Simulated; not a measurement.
# Li_Mg (+1) in a 54-atom cell of MgO (Fm-3m), part 2 of 2

How does the lattice of MgO (Fm-3m) respond to Li_Mg at charge +1, and which states lie at the filling edge? The model is a cell of 54 host atoms with 1 Mg taken out and 1 Li put in.

Plane-wave PAW DFT, r2SCAN; relaxation and single points of a defect supercell at fixed charge in a uniform background.

So far: Starting point; Relaxing the atoms, r2SCAN.

**3. Single point on the relaxed structure**

Level of this step: plane-wave PAW DFT, r2SCAN; single point of a charged defect supercell on the structure relaxed with r2SCAN; PAW set soft_1.

Defect states can disperse in a cell of this size, so the energy is taken again at a 2×2×2 shifted mesh, on the relaxed structure. This run also reports how far each state near the gap is spread.

The sampling is now a 2×2×2 shifted mesh.

qp1.point/input.yaml reads:

```yaml
crystal:
  checkpoint: "../qp1.relax_smeared.run"
  host: checkpoint
total_charge: 1
basis:
  ecutwfc: 500
  xc_grid: 2
hamiltonian:
  xc: r2scan
  pseudopotentials: { kind: paw, paw: { folder: soft_1 } }
kpoints:
  mp_grid: { grid: [2, 2, 2], shift: [0.5, 0.5, 0.5] }
scf:
  occupations: { method: fermi_dirac, width: 0.01 }
  max_iter: 100
output:
  forces: true
  eigenvalues: true
  charged_corrections:
    epsilon: 3.24
    static_epsilon: 10.37
    defect_position: [0.666667, 0.666667, 0.333333]
  eigenstates: { localisation: true }
  populations: true
  band_densities: [{ bands: [v1, v1] }, { bands: [c1, c1] }]
  write_density: true
  write_potential: true
  volumetric_format: npy
checkpoint:
  read: "../qp1.relax_smeared.run"
  write: "../qp1.point.run"
  compress: false
  write_wavefunctions: false
  write_every: 100000
```

Command:

```sh
dft run input.yaml --threads 4 --pin off --max-ram 7536MiB --backend cpu --events-out ev --progress --plain --runs-dir out
```

Numbers of over 12 decimals in the logs are rounded to 6 here.

What it wrote:

```text
[...]
crystal.checkpoint: the structure is that of <dir>, a `relax` run, at its step 5: its result, under r2scan at a charge of 1 e; 54 atoms read, 0 with a starting moment; crystal.structure_sha256 for this input is
[...]
Crystal: 54 atoms, lattice volume = 502.776 Å³
Basis set: ecut = 500 eV, 12675 PW (Γ), exchange–correlation on 144×144×144 points (8 copies of the dense FFT grid, shifted against one another)
Bands: 266, of which v1, the nominal top of the filled ones, is band 212 counted from 1 (211 counted from 0)
Symmetry: 1 space group operations
[...]
k-points: 4 of 8 (time reversal used)
[...]
Stability of the state it starts from, as read at its close in the unpolarized treatment: not read negative (Ritz values of 1 − χ₀K, real part plus size of imaginary part, from 1.0 to 1.1, by its mixing steps under no symmetry)
[...]
SCF iter  12: F=-65736.887379 eV  HF=-65736.887379 eV  |F-HF|=4.43e-8  |Δ(HF+E_count)|=   3.56e-8  Δρ=2.91e-6  dr2=5.78e-8  dr2_τ=2.68e-9  ethr=2.36e-11  ⟨swp⟩=8.5  Hψ=5629  notcnv=0
SCF 1 converged in 12 iterations: F = -65736.887379 eV  dr2 = 5.78e-8
[...]
SCF converged after 12 iterations
Free energy (F): -65736.887379 eV
[...]
Internal energy: -65736.870661 eV  (E = F + TS)
E sigma→0 (E₀):  -65736.879020 eV
Entropy (-TS):   -0.016717 eV (-0.310 meV/atom)
Fermi energy:    7.222337 eV
[...]
--- Forces (eV/Å), atoms counted from 1 ---
  atom   1  Mg    -0.00212467    -0.00390540     0.04652208
  atom   2  O     -0.00644306    -0.00579887     0.00129708
  [... 10 atoms left out ...]
  atom  13  Mg    -0.00974881    -0.00030594     0.00780398
  [... 14 atoms left out ...]
  atom  28  O      0.00349772     0.00705345     0.03460840
  [... 3 atoms left out ...]
  atom  32  O      0.00193530     0.03837117     0.00600035
  [... 1 atom left out ...]
  atom  34  O     -0.03483318    -0.00286762    -0.00395004
  [... 2 atoms left out ...]
  atom  37  Mg    -0.00072761    -0.01030482     0.01179757
  [... 6 atoms left out ...]
  atom  44  O      0.03708626     0.00223025     0.00377353
  [... 1 atom left out ...]
  atom  46  O     -0.00232577    -0.03691153    -0.00700420
  [... 2 atoms left out ...]
  atom  49  Mg    -0.00748069    -0.00873556     0.00642137
  atom  50  O     -0.00444576    -0.00636336    -0.03787752
  atom  51  Li    -0.00028098    -0.00109501     0.00012421
  [... 3 atoms left out ...]
  max |Σ_I F_I| component: 2.39e-2 eV/Å
--- Charged-cell corrections in eV (Makov–Payne, q = +1.000 e, ε = 3.240 of the electrons, 10.370 with the ions) ---
[...]
E_corr1          = +0.807157  (monopole, q²α_M/2εL)
  F Makov-Payne    = n/a  (the rows are of the electrons' constant alone; dft place-levels tells what screens the charge)
[...]
--- Band table (eV) ---
[...]
[... further k-points left out ...]
--- Löwdin populations: 54 sites ---
  site symbol       q [e]
     0     Mg      8.4322
     1      O      7.3745
  [... 10 atoms left out ...]
    12     Mg      8.4258
  [... 14 atoms left out ...]
    27      O      7.3392
  [... 3 atoms left out ...]
    31      O      7.3392
  [... 1 atom left out ...]
    33      O      7.3392
  [... 2 atoms left out ...]
    36     Mg      8.4258
  [... 6 atoms left out ...]
    43      O      7.3392
  [... 1 atom left out ...]
    45      O      7.3393
  [... 2 atoms left out ...]
    48     Mg      8.4259
    49      O      7.3392
    50     Li      2.3122
  [... 3 atoms left out ...]
  spilling = 0.008268 (of n_electrons = 424.000000)
--- Band densities, each state counted as filled ---
  window                                       electrons  max residual (eV)  cut levels
  bands: [v1, v1]                               2.000000             7.5e-5           1
  bands: [c1, c1]                               2.000000             7.5e-5           1
```

Run time: 54 s. Hardware: 4 threads of Intel Xeon Platinum 8259CL at 2.50GHz (Skylake/Cascade Lake), shared host; peak memory 3.5 GiB.

The column dr2 measures how far the density is from self-consistency, as an energy; F and HF (Harris–Foulkes) agree once it is small.

Under r2SCAN at a 2×2×2 shifted mesh the largest force component on this structure is 0.05 eV/Å.

From eigenstates.tsv, first k-point; energies on the run's zero. The participation number counts the atoms that a state is spread over, of 54; bands count from 0.

```tsv
spin	band	energy (eV)	occupation	participation	largest share on	share
both	205	6.852	2.00	21.9	O50	0.07
both	206	6.952	2.00	24.0	O46	0.07
both	207	6.952	2.00	23.9	O28	0.07
both	208	6.984	2.00	27.8	O50	0.06
both	209	7.110	2.00	15.5	O28	0.14
both	210	7.111	2.00	15.4	O34	0.13
both	211	7.349	0.00	28.9	O28	0.05
both	212	7.349	0.00	28.9	O34	0.05
both	213	13.663	0.00	53.5	O6	0.02
both	214	15.565	0.00	53.1	O20	0.02
both	215	16.294	0.00	50.7	O22	0.03
```

Valence electrons by atom (Löwdin), nearest atoms first, with the excess over far atoms of the same element, which can also hold differences between inequivalent host sites (the log counts sites from 0):

```tsv
atom	distance from the centre (Å)	electrons	excess
Li51	0.01	2.312	-
O44	2.15	7.339	-0.039
O32	2.15	7.339	-0.039
O50	2.15	7.339	-0.039
O28	2.16	7.339	-0.039
O46	2.16	7.339	-0.039
O34	2.16	7.339	-0.039
Mg13	2.94	8.426	-0.005
```

Valence density in the ac plane at fractional y = 0.667, through the centre, with atoms of Mg and Li within 0.45 Å of it. It is the smooth field of the valence electrons, not physical close to the nuclei.

Values in e/Å³, 13 rows by 16 columns, each cell a mean:
```
 9  1  0  0  1  9  4  0  0  0  5  7  0  0  0  2
 0  0  0  0  0  0  0  0  0  0  0  0  0  0  0  0
 0  0  0  0  0  0  0  0  0  0  0  0  0  0  0  0
 5  0  0  0  3  8  1  0  0  1  9  2  0  0  0  7
16  2  0  0  2 17  6  0  0  1 13 11  0  0  0  6
 1  0  0  0  0  1  1  0  0  0  0  1  0  0  0  0
 0  0  0  0  0  0  0  0  0  0  0  0  0  0  0  0
 1  0  0  0  2  3  0  0  0  0  1  0  0  0  0  3
16  1  0  0  4 20  5  0  0  0  5  3  0  0  0 11
 4  1  0  0  0  2  2  0  0  0  0  1  0  0  0  1
 0  0  0  0  0  0  0  0  0  0  0  0  0  0  0  0
 0  0  0  0  1  0  0  0  0  0  1  0  0  0  0  1
12  1  0  0  5 16  2  0  0  2 16  7  0  0  1 12
```
Columns run along a (8.9 Å), rows up along c (8.9 Å). Atoms in or near the plane, at fractional coordinates: Mg at (0.00, 0.00), Mg at (0.00, 0.33), Mg at (0.00, 0.67), Mg at (0.33, 0.00), Mg at (0.34, 0.33), Mg at (0.34, 0.66), Mg at (0.67, 0.00), Li at (0.67, 0.33), Mg at (0.67, 0.66).

Electrostatic potential energy in the ac plane at fractional y = 0.667, through the centre, with atoms of Mg and Li within 0.45 Å of it. With pseudopotentials it is smooth inside the atoms' cores, unlike the true potential.

Ten even steps from '_' (-77 eV) to '@' (12 eV), each cell a mean:
```
__::##@@@@@@%%++..__++%%@@@@@@##::__--%%@@@@@@%%--
**++##@@@@@@@@%%**++**%%@@@@@@@@##++**%%@@@@@@@@%%
@@%%@@@@@@@@@@@@@@%%%%@@@@@@@@@@@@@@%%@@@@@@@@@@@@
@@@@@@@@@@@@@@@@@@@@@@@@@@@@@@@@@@@@@@@@@@@@@@@@@@
@@@@@@@@@@@@@@@@@@@@@@@@@@@@@@@@@@@@@@@@@@@@@@@@@@
%%@@@@@@@@@@%%##%%@@@@@@@@@@%%####%%@@@@@@@@%%####
--##@@@@@@@@**--::**@@@@@@@@##--::++%%@@@@@@%%==..
__--%%@@@@@@##..__..##@@@@@@%%::____++@@@@@@%%++__
__..**@@@@@@%%++..__==%%@@@@@@**..__--%%@@@@@@%%--
++++##@@@@@@@@%%**==**%%@@@@@@@@##==++%%@@@@@@@@%%
@@%%@@@@@@@@@@@@@@%%%%@@@@@@@@@@@@%%%%@@@@@@@@@@@@
@@@@@@@@@@@@@@@@@@@@@@@@@@@@@@@@@@@@@@@@@@@@@@@@@@
@@@@@@@@@@@@@@@@@@@@@@@@@@@@@@@@@@@@@@@@@@@@@@@@@@
%%@@@@@@@@@@%%####@@@@@@@@@@@@%%@@@@@@@@@@@@%%####
==##@@@@@@@@**::::++@@@@@@@@@@##**%%@@@@@@@@%%==..
__--%%@@@@@@##..__..**@@@@@@@@##++++%%@@@@@@%%==__
__::##@@@@@@%%++..__==%%@@@@@@%%****##@@@@@@@@##--
++++##@@@@@@@@%%**++**%%@@@@@@@@@@%%%%@@@@@@@@@@%%
@@%%@@@@@@@@@@@@@@%%%%@@@@@@@@@@@@@@@@@@@@@@@@@@@@
@@@@@@@@@@@@@@@@@@@@@@@@@@@@@@@@@@@@@@@@@@@@@@@@@@
@@@@@@@@@@@@@@@@@@@@@@@@@@@@@@@@@@@@@@@@@@@@@@@@@@
%%@@@@@@@@@@%%####@@@@@@@@@@%%**##%%@@@@@@@@%%##**
--##@@@@@@@@**::::**@@@@@@@@##--..==%%@@@@@@%%==..
__--%%@@@@@@**..__..##@@@@@@%%--____==%%@@@@%%==__
```
Columns run along a (8.9 Å; values clipped at the 3rd and 97th percentile), rows up along c (8.9 Å). Atoms in or near the plane, at fractional coordinates: Mg at (0.00, 0.00), Mg at (0.00, 0.33), Mg at (0.00, 0.67), Mg at (0.33, 0.00), Mg at (0.34, 0.33), Mg at (0.34, 0.66), Mg at (0.67, 0.00), Li at (0.67, 0.33), Mg at (0.67, 0.66).

From the caveats of place-levels on the r2SCAN run of this state at a 2×2×2 shifted mesh, each cut to its opening words:

- charge +1: how wide its charge is, is not read beside other atoms or cores, and a band state would take no correction
- charge +1: a band-filling correction moves a carrier to the host's band edge, which changes its energy by -0.206 eV
- charge +1: its alignment with the host at atomic sites is doubtful: the cell is too small to show whether the defect's potential has decayed: take a larger one

**4. Results**

| Quantity | Value |
| --- | --- |
| charge | +1 |
| total moment | none, the run has no spin polarisation |
| energy gained in the first finished relaxation of this state as set up | 1.06 eV, from the randomly displaced start |
| largest displacement from the ideal sites | 0.05 Å |
| neighbours of Li51 | O 2.15, O 2.15, O 2.15, O 2.15, O 2.15, O 2.15 Å |
| move of Li51 off its site | 0.00 Å |
| states at the filling edge | filled in part |

What this shows: At charge +1 the cell relaxes by 1.06 eV from its start (a figure that depends in part on that start) in its first finished relaxation; after the last one (r2SCAN) atoms stand up to 0.05 Å from the ideal sites. place-levels (r2SCAN) holds charge +1 at 0 μB (lowest) and 2 μB (0.01 eV over the lowest), and puts (+1/0) at 0.00 eV (with band filling) above the valence top, with a gap of 5.68 eV. The energy fell by 1.060 eV from the randomly displaced start; against the sites as typed, O44 ends farthest off, by 0.05 Å, once the mean shift is taken out. Against a neutral run at the same places, place-levels reads the difference in charge as wide (3.14 Å where it is widest against the cell, wide from 1.26 Å); the carrier so read can be that of either run. Under r2SCAN at a 2×2×2 shifted mesh, some levels at the filling edge are filled in part, under a smearing of 0.01 eV. Under r2SCAN at a 2×2×2 shifted mesh, the place-levels run that reads this state adds a band-filling term of -0.21 eV, which it does where it finds carriers beyond a band edge of the host. Fixed occupations did not converge here, and a width of 0.01 eV did. Keep in mind: the images are only 8.9 Å apart; r2SCAN makes the gap too small and tends to spread out bound carriers.

[Logs are printed without paths, hosts, clocks, repeated set-up lines and the standing remarks that a program may print on its own settings, such as how far it seeks lower states.]

[Hosts, paths, dates, database ids (printed as entryN), source tags and the programs' standing remarks are cut or masked in the printed files.]

[A defect's name tells the site on which it was built; relaxed atoms can leave that site.]

[For some hosts the program warned that the k-mesh of the response run may be too coarse for force constants and the static dielectric constant; such warnings are not shown here.]
